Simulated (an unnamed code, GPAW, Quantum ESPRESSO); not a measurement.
# Bands by layer and vacuum level of the (100) face of bcc Be (8-atom slab), part 3 of 8

Wanted: the bands by layer, the work function or ionisation potential, and valence spectra of the (100) face of bcc Be (8-atom slab).

unnamed code, Quantum ESPRESSO 7.5 and GPAW 26.7.0; DFT, PBEsol, plane-wave PAW, default files, scalar-relativistic (the session's first sound run).

So far, work function, upper face (eV): step 2 (relaxing the atoms) 3.35; step 3 (bands by layer) 3.31.

## Step 4: Quantum ESPRESSO: self-consistent run

This step: DFT, PBEsol, plane waves, ultrasoft GBRV pseudopotentials, scalar-relativistic (Quantum ESPRESSO 7.5).

The main run's cell is run in Quantum ESPRESSO, with other potentials, to see which digits hang on the program.

Input file scf.in:

```
&control
  calculation = 'scf'
  prefix = 'pes'
  outdir = './tmp'
  pseudo_dir = './pp'
  tprnfor = .true.
/
&system
  ibrav = 0
  nat = 8
  ntyp = 1
  ecutwfc = 40.0
  ecutrho = 200.0
  occupations = 'smearing'
  nbnd = 24
  smearing = 'fd'
  degauss = 0.00367
/
&electrons
  conv_thr = 8e-09
  mixing_beta = 0.3
  electron_maxstep = 120
  mixing_mode = 'local-TF'
/
ATOMIC_SPECIES
Be 9.0122 be_pbesol_v1.4.uspp.F.UPF
CELL_PARAMETERS angstrom
 2.506241903 0.000000000 0.000000000
 0.000000000 2.506241903 0.000000000
 0.000000000 0.000000000 21.771846659
ATOMIC_POSITIONS crystal
Be 1.000000000 1.000000000 0.698204799
Be 0.500000000 0.500000000 0.643667900
Be 1.000000000 1.000000000 0.586067632
Be 0.500000000 0.500000000 0.528778472
Be 1.000000000 1.000000000 0.471221528
Be 0.500000000 0.500000000 0.413932368
Be 1.000000000 1.000000000 0.356332100
Be 0.500000000 0.500000000 0.301795201
K_POINTS automatic
14 14 1 0 0 0
```

Launch:

```bash
$ OMP_NUM_THREADS=1 mpirun -n 8 pw.x -nk 8 -in scf.in > scf.out
```

The log of the run:

```text
Program PWSCF v.7.5 starts

     This program is part of the open-source Quantum ESPRESSO suite
     for quantum simulation of materials; please cite
         "P. Giannozzi et al., J. Phys.:Condens. Matter 21 395502 (2009);
         "P. Giannozzi et al., J. Phys.:Condens. Matter 29 465901 (2017);
         "P. Giannozzi et al., J. Chem. Phys. 152 154105 (2020);
          URL
     in publications or presentations arising from this work. More details at

     Parallel version (MPI & OpenMP), running on       8 processor cores
     Number of MPI processes:                 8
     Threads/MPI process:                     1

     MPI processes distributed on     1 nodes
     4364 MiB available memory on the printing compute node when the environment starts

     Current dimensions of program PWSCF are:
     Max number of different atomic species (ntypx) = 10
     Max number of k-points (npk) =  40000
     Max angular momentum in pseudopotentials (lmaxx) =  4
     Message from routine setup:
     using ibrav=0 with symmetry is DISCOURAGED, use correct ibrav instead

     K-points division:     npool     =       8
     Subspace diagonalization in iterative solution of the eigenvalue problem:
     a serial algorithm will be used

     G-vector sticks info
     --------------------
     sticks:   dense  smooth     PW     G-vecs:    dense   smooth      PW
     Sum         357     293     97                44109    31713    6039

     Using Slab Decomposition

     bravais-lattice index     =            0
     lattice parameter (alat)  =       4.7361  a.u.
     unit-cell volume          =     922.8643 (a.u.)^3
     number of atoms/cell      =            8
     number of atomic types    =            1
     number of electrons       =        32.00
     number of Kohn-Sham states=           24
     kinetic-energy cutoff     =      40.0000  Ry
     charge density cutoff     =     200.0000  Ry
     scf convergence threshold =      8.0E-09
     mixing beta               =       0.3000
     number of iterations used =            8  local-TF  mixing
     Exchange-correlation= SLA  PW   PSX  PSC
                           (   1   4  10   8   0   0   0)

     celldm(1)=   4.736111  celldm(2)=   0.000000  celldm(3)=   0.000000
     celldm(4)=   0.000000  celldm(5)=   0.000000  celldm(6)=   0.000000

     crystal axes: (cart. coord. in units of alat)
               a(1) = (   1.000000   0.000000   0.000000 )
               a(2) = (   0.000000   1.000000   0.000000 )
               a(3) = (   0.000000   0.000000   8.687049 )

     reciprocal axes: (cart. coord. in units 2 pi/alat)
               b(1) = (  1.000000  0.000000  0.000000 )
               b(2) = (  0.000000  1.000000  0.000000 )
               b(3) = (  0.000000  0.000000  0.115114 )

     PseudoPot. # 1 for Be read from file:
     ./pp/be_pbesol_v1.4.uspp.F.UPF
     Pseudo is Ultrasoft, Zval =  4.0
     Generated by new atomic code, or converted to UPF format
     Using radial grid of  769 points,  6 beta functions with:
                l(1) =   0
                l(2) =   0
                l(3) =   0
                l(4) =   1
                l(5) =   1
                l(6) =   2
     Q(r) pseudized with 10 coefficients,  rinner =    1.000   1.000   1.000
                                                       1.000   1.000

     atomic species   valence    mass     pseudopotential
     Be                4.00     9.01220     Be( 1.00)

     16 Sym. Ops., with inversion, found ( 8 have fractional translation)

   Cartesian axes

     site n.     atom                  positions (alat units)
         1        Be     tau(   1) = (   1.0000000   1.0000000   6.0653394  )
         2        Be     tau(   2) = (   0.5000000   0.5000000   5.5915747  )
         3        Be     tau(   3) = (   1.0000000   1.0000000   5.0911983  )
         4        Be     tau(   4) = (   0.5000000   0.5000000   4.5935246  )
         5        Be     tau(   5) = (   1.0000000   1.0000000   4.0935246  )
         6        Be     tau(   6) = (   0.5000000   0.5000000   3.5958508  )
         7        Be     tau(   7) = (   1.0000000   1.0000000   3.0954745  )
         8        Be     tau(   8) = (   0.5000000   0.5000000   2.6217098  )

     number of k points=    36  Fermi-Dirac smearing, width (Ry)=  0.0037
                       cart. coord. in units 2pi/alat
        k(    1) = (   0.0000000   0.0000000   0.0000000), wk =   0.0102041
        k(    2) = (   0.0000000   0.0714286   0.0000000), wk =   0.0408163
        k(    3) = (   0.0000000   0.1428571   0.0000000), wk =   0.0408163
        k(    4) = (   0.0000000   0.2142857   0.0000000), wk =   0.0408163
        k(    5) = (   0.0000000   0.2857143   0.0000000), wk =   0.0408163
        k(    6) = (   0.0000000   0.3571429   0.0000000), wk =   0.0408163
        k(    7) = (   0.0000000   0.4285714   0.0000000), wk =   0.0408163
        k(    8) = (   0.0000000  -0.5000000   0.0000000), wk =   0.0204082
        k(    9) = (   0.0714286   0.0714286   0.0000000), wk =   0.0408163
        k(   10) = (   0.0714286   0.1428571   0.0000000), wk =   0.0816327
        k(   11) = (   0.0714286   0.2142857   0.0000000), wk =   0.0816327
        k(   12) = (   0.0714286   0.2857143   0.0000000), wk =   0.0816327
        k(   13) = (   0.0714286   0.3571429   0.0000000), wk =   0.0816327
        k(   14) = (   0.0714286   0.4285714   0.0000000), wk =   0.0816327
        k(   15) = (   0.0714286  -0.5000000   0.0000000), wk =   0.0408163
        k(   16) = (   0.1428571   0.1428571   0.0000000), wk =   0.0408163
[...]
k(   29) = (   0.2857143   0.4285714   0.0000000), wk =   0.0816327
        k(   30) = (   0.2857143  -0.5000000   0.0000000), wk =   0.0408163
        k(   31) = (   0.3571429   0.3571429   0.0000000), wk =   0.0408163
        k(   32) = (   0.3571429   0.4285714   0.0000000), wk =   0.0816327
        k(   33) = (   0.3571429  -0.5000000   0.0000000), wk =   0.0408163
        k(   34) = (   0.4285714   0.4285714   0.0000000), wk =   0.0408163
        k(   35) = (   0.4285714  -0.5000000   0.0000000), wk =   0.0408163
        k(   36) = (  -0.5000000  -0.5000000   0.0000000), wk =   0.0102041

     Dense  grid:    44109 G-vectors     FFT dimensions: (  24,  24, 192)

     Smooth grid:    31713 G-vectors     FFT dimensions: (  20,  20, 180)

     Initial potential from superposition of free atoms

     starting charge      31.9987, renormalised to      32.0000

[...]
iteration # 10     ecut=    40.00 Ry     beta= 0.30
     Davidson diagonalization with overlap
     ethr =  8.88E-06,  avg # of iterations =  3.8

     negative rho (up, down):  4.129E-04 0.000E+00

     total energy              =    -224.62922112 Ry
     estimated scf accuracy    <       0.00016601 Ry

     iteration # 11     ecut=    40.00 Ry     beta= 0.30
     Davidson diagonalization with overlap
     ethr =  5.19E-07,  avg # of iterations =  4.8

     negative rho (up, down):  3.738E-04 0.000E+00

     total energy              =    -224.62924359 Ry
     estimated scf accuracy    <       0.00002042 Ry

     iteration # 12     ecut=    40.00 Ry     beta= 0.30
     Davidson diagonalization with overlap
     ethr =  6.38E-08,  avg # of iterations =  1.8

     negative rho (up, down):  3.378E-05 0.000E+00

     total energy              =    -224.62925441 Ry
     estimated scf accuracy    <       0.00000179 Ry

     iteration # 13     ecut=    40.00 Ry     beta= 0.30
     Davidson diagonalization with overlap
     ethr =  5.59E-09,  avg # of iterations =  4.6

     negative rho (up, down):  6.222E-05 0.000E+00

     total energy              =    -224.62925465 Ry
     estimated scf accuracy    <       0.00000002 Ry

     iteration # 14     ecut=    40.00 Ry     beta= 0.30
     Davidson diagonalization with overlap
     ethr =  7.33E-11,  avg # of iterations =  3.1

     negative rho (up, down):  4.904E-05 0.000E+00

     End of self-consistent calculation

          k = 0.0000 0.0000 0.0000 (  3951 PWs)   bands (ev):

   -97.7212 -97.7212 -97.0766 -97.0757 -96.9967 -96.9740 -96.7319 -96.7319
    -9.1465  -8.3867  -7.1321  -5.4309  -3.4498  -1.4063   0.6502   2.7602
     4.7687   5.8761   6.2234   7.0532   7.0532   7.8732   7.9057   7.9057

          k = 0.0000 0.0714 0.0000 (  3953 PWs)   bands (ev):

   -97.7211 -97.7211 -97.0763 -97.0755 -96.9965 -96.9742 -96.7319 -96.7318
    -9.0576  -8.2985  -7.0450  -5.3454  -3.3655  -1.3241   0.7272   2.8291
     4.8315   5.9696   5.9823   6.4638   7.0891   7.1670   7.9921   8.0178

          k = 0.0000 0.1429 0.0000 (  3943 PWs)   bands (ev):

   -97.7208 -97.7207 -97.0756 -97.0750 -96.9955 -96.9749 -96.7316 -96.7315
    -8.7906  -8.0336  -6.7843  -5.0908  -3.1179  -1.0916   0.9179   2.8837
     4.3346   4.6578   5.8398   6.3999   6.7548   6.8556   7.5078   8.3316

          k = 0.0000 0.2143 0.0000 (  3941 PWs)   bands (ev):

   -97.7203 -97.7202 -97.0746 -97.0742 -96.9941 -96.9760 -96.7312 -96.7312
    -8.3442  -7.5916  -6.3513  -4.6736  -2.7269  -0.7696   0.9762   1.7627
     3.5265   3.7124   5.4033   6.0146   6.8085   7.2148   7.3341   8.0739

          k = 0.0000 0.2857 0.0000 (  3920 PWs)   bands (ev):

   -97.7197 -97.7196 -97.0735 -97.0732 -96.9921 -96.9776 -96.7308 -96.7307
    -7.7165  -6.9720  -5.7498  -4.1094  -2.2458  -0.5655  -0.0220   0.2088
     3.1376   3.2207   5.1479   5.3287   6.9034   7.5332   7.8143   8.2283

          k = 0.0000 0.3571 0.0000 (  3928 PWs)   bands (ev):

   -97.7192 -97.7192 -97.0725 -97.0724 -96.9898 -96.9797 -96.7305 -96.7304
[...]
k = 0.0000 0.4286 0.0000 (  3962 PWs)   bands (ev):

[...]
k = 0.0000-0.5000 0.0000 (  3986 PWs)   bands (ev):

[...]
k = 0.0714 0.0714 0.0000 (  3955 PWs)   bands (ev):

[...]
k = 0.0714 0.1429 0.0000 (  3945 PWs)   bands (ev):

[...]
k = 0.0714 0.2143 0.0000 (  3919 PWs)   bands (ev):

[...]
k = 0.0714 0.2857 0.0000 (  3927 PWs)   bands (ev):

[...]
k = 0.0714 0.3571 0.0000 (  3940 PWs)   bands (ev):

[...]
k = 0.0714 0.4286 0.0000 (  3959 PWs)   bands (ev):

[...]
k = 0.0714-0.5000 0.0000 (  3968 PWs)   bands (ev):

[...]
k = 0.1429 0.1429 0.0000 (  3935 PWs)   bands (ev):

[...]
k = 0.1429 0.2143 0.0000 (  3935 PWs)   bands (ev):

[...]
k = 0.1429 0.2857 0.0000 (  3943 PWs)   bands (ev):

[...]
k = 0.1429-0.5000 0.0000 (  3956 PWs)   bands (ev):

[...]
k = 0.2143 0.3571 0.0000 (  3939 PWs)   bands (ev):

[...]
k = 0.2143 0.4286 0.0000 (  3939 PWs)   bands (ev):

[...]
k = 0.2143-0.5000 0.0000 (  3944 PWs)   bands (ev):

[...]
k = 0.2857 0.2857 0.0000 (  3933 PWs)   bands (ev):

[...]
k = 0.2857 0.3571 0.0000 (  3951 PWs)   bands (ev):

[...]
k = 0.2857 0.4286 0.0000 (  3956 PWs)   bands (ev):

[...]
k = 0.2857-0.5000 0.0000 (  3944 PWs)   bands (ev):

[...]
k = 0.3571 0.3571 0.0000 (  3955 PWs)   bands (ev):

[...]
k = 0.3571 0.4286 0.0000 (  3952 PWs)   bands (ev):

[...]
k = 0.3571-0.5000 0.0000 (  3952 PWs)   bands (ev):

[...]
k = 0.4286 0.4286 0.0000 (  3944 PWs)   bands (ev):

[...]
-3.0831  -2.2629  -1.8823  -0.9786  -0.9358   0.5266   0.7736   2.4333
     2.6128   3.1876   3.5294   3.5379   4.6784   5.0040   5.2737   5.6868

          k = 0.4286-0.5000 0.0000 (  3950 PWs)   bands (ev):

   -97.7170 -97.7170 -97.0698 -97.0698 -96.9828 -96.9828 -96.7282 -96.7282
    -2.3450  -2.3450  -1.4755  -1.4755  -0.0562  -0.0562   1.7685   1.7685
     3.6157   3.6157   3.6971   3.6971   3.7456   3.7456   5.0443   5.0443

          k =-0.5000-0.5000 0.0000 (  3932 PWs)   bands (ev):

   -97.7168 -97.7168 -97.0696 -97.0696 -96.9826 -96.9826 -96.7280 -96.7280
    -2.1169  -2.1169  -1.2127  -1.2127   0.2935   0.2935   2.3811   2.3811
     3.2048   3.2048   3.2890   3.2890   3.3785   3.3785   5.0439   5.0439

     the Fermi energy is     2.6617 ev

!    total energy              =    -224.62925485 Ry
     estimated scf accuracy    <          7.6E-09 Ry
     smearing contrib. (-TS)   =      -0.00045663 Ry
     internal energy E=F+TS    =    -224.62879822 Ry

     The total energy is F=E-TS. E is the sum of the following terms:
     one-electron contribution =   -1288.58306226 Ry
     hartree contribution      =     611.22114732 Ry
     xc contribution           =     -39.53021441 Ry
     ewald contribution        =     492.26333113 Ry

     convergence has been achieved in  14 iterations

     Forces acting on atoms (cartesian axes, Ry/au):

     atom    1 type  1   force =     0.00000000    0.00000000   -0.00124666
     atom    2 type  1   force =     0.00000000    0.00000000   -0.00229753
     atom    3 type  1   force =     0.00000000    0.00000000    0.00014030
     atom    4 type  1   force =     0.00000000    0.00000000    0.00003584
     atom    5 type  1   force =     0.00000000    0.00000000   -0.00003584
     atom    6 type  1   force =     0.00000000    0.00000000   -0.00014030
     atom    7 type  1   force =     0.00000000    0.00000000    0.00229753
     atom    8 type  1   force =     0.00000000    0.00000000    0.00124666

     Total force =     0.003702     Total SCF correction =     0.000257

     XML data file, charge density, pseudopotentials, collected wavefunctions

     Called by init_run:

     Called by electrons:

     Called by c_bands:

     Called by *egterg:

     Called by h_psi:

     General routines

     Parallel routines

=------------------------------------------------------------------------------=
   JOB DONE.
=------------------------------------------------------------------------------=
```

This step gave:

* free energy: -3056.2367 eV
* Fermi energy: 2.662 eV

## Step 5: Quantum ESPRESSO: planar potential

pp.x writes the bare plus Hartree potential and average.x takes its planar mean, whose flat part in the vacuum is the vacuum level.

Input file pp.in:

```
&inputpp
  prefix = 'pes'
  outdir = './tmp'
  filplot = 'v.dat'
  plot_num = 11
/
```

Input file average.in:

```
1
v.dat
1.0
400
3
3.779
```

Launch:

```bash
$ OMP_NUM_THREADS=1 pp.x -in pp.in > pp.out
$ OMP_NUM_THREADS=1 average.x < average.in > average.out
```

The log of the run:

```text
[banner, memory and clock lines left out]
Program POST-PROC v.7.5 starts

          URL

     ./tmp/pes.save/

     IMPORTANT: XC functional enforced from input :
     Exchange-correlation= PBESOL
                           (   1   4  10   8   0   0   0)
     Any further DFT definition will be discarded
     Please, verify this is what you really want

     G-vector sticks info

     negative rho (up, down):  4.904E-05 0.000E+00

     Calling punch_plot, plot_num =  11
     Writing data to file  v.dat
     Message from routine chdens:
     namelist plot not found or invalid, exiting
```

This step gave:

```
work function, upper face : 3.312 eV
work function, lower face : 3.312 eV
```

The planar mean, electrostatic potential oscillates, so the rows of the table below give means over windows of 1.25 Å about each position, cut where the curve ends. Its maxima inside the range that stand out by 2 % of the span (Å: eV): 7.2: -6.40, 8.4: -5.87, 9.6: -5.93, 10.9: -5.87, 12.1: -5.93, 13.4: -5.87, 14.6: -6.40. Its minima: 6.9: -7.03, 7.5: -6.98, 8.8: -7.00, 10.0: -6.98, 11.8: -6.98, 13.0: -7.00, 14.3: -6.98, 14.9: -7.03.

From the Fermi level. Planar mean, electrostatic potential against z; means over each step:

```
z (Å)  planar mean, electrostatic potential (eV)
 0.62                                       3.31
 1.88                                       3.31
 3.12                                       3.30
 4.38                                       3.10
 5.62                                     -0.275
 6.88                                      -6.62
 8.12                                      -6.59
 9.38                                      -6.66
10.62                                      -6.62
11.88                                      -6.65
13.12                                      -6.63
14.38                                      -6.77
15.62                                      -3.81
16.88                                       2.59
18.12                                       3.28
19.38                                       3.31
20.62                                       3.31
```

(Continued in part 4 of 8.)

[Logs are printed without paths, hosts, clocks, repeated set-up lines and the standing remarks that a program may print on its own settings, such as how far it seeks lower states.]

[Hosts, paths, dates, database ids (printed as entryN), source tags and the programs' standing remarks are cut or masked in the printed files.]

[Maps of the electrostatic potential energy from the unnamed code leave out the sawtooth potential of an applied field or a dipole correction, so their vacuum need not be flat; work functions include it.]
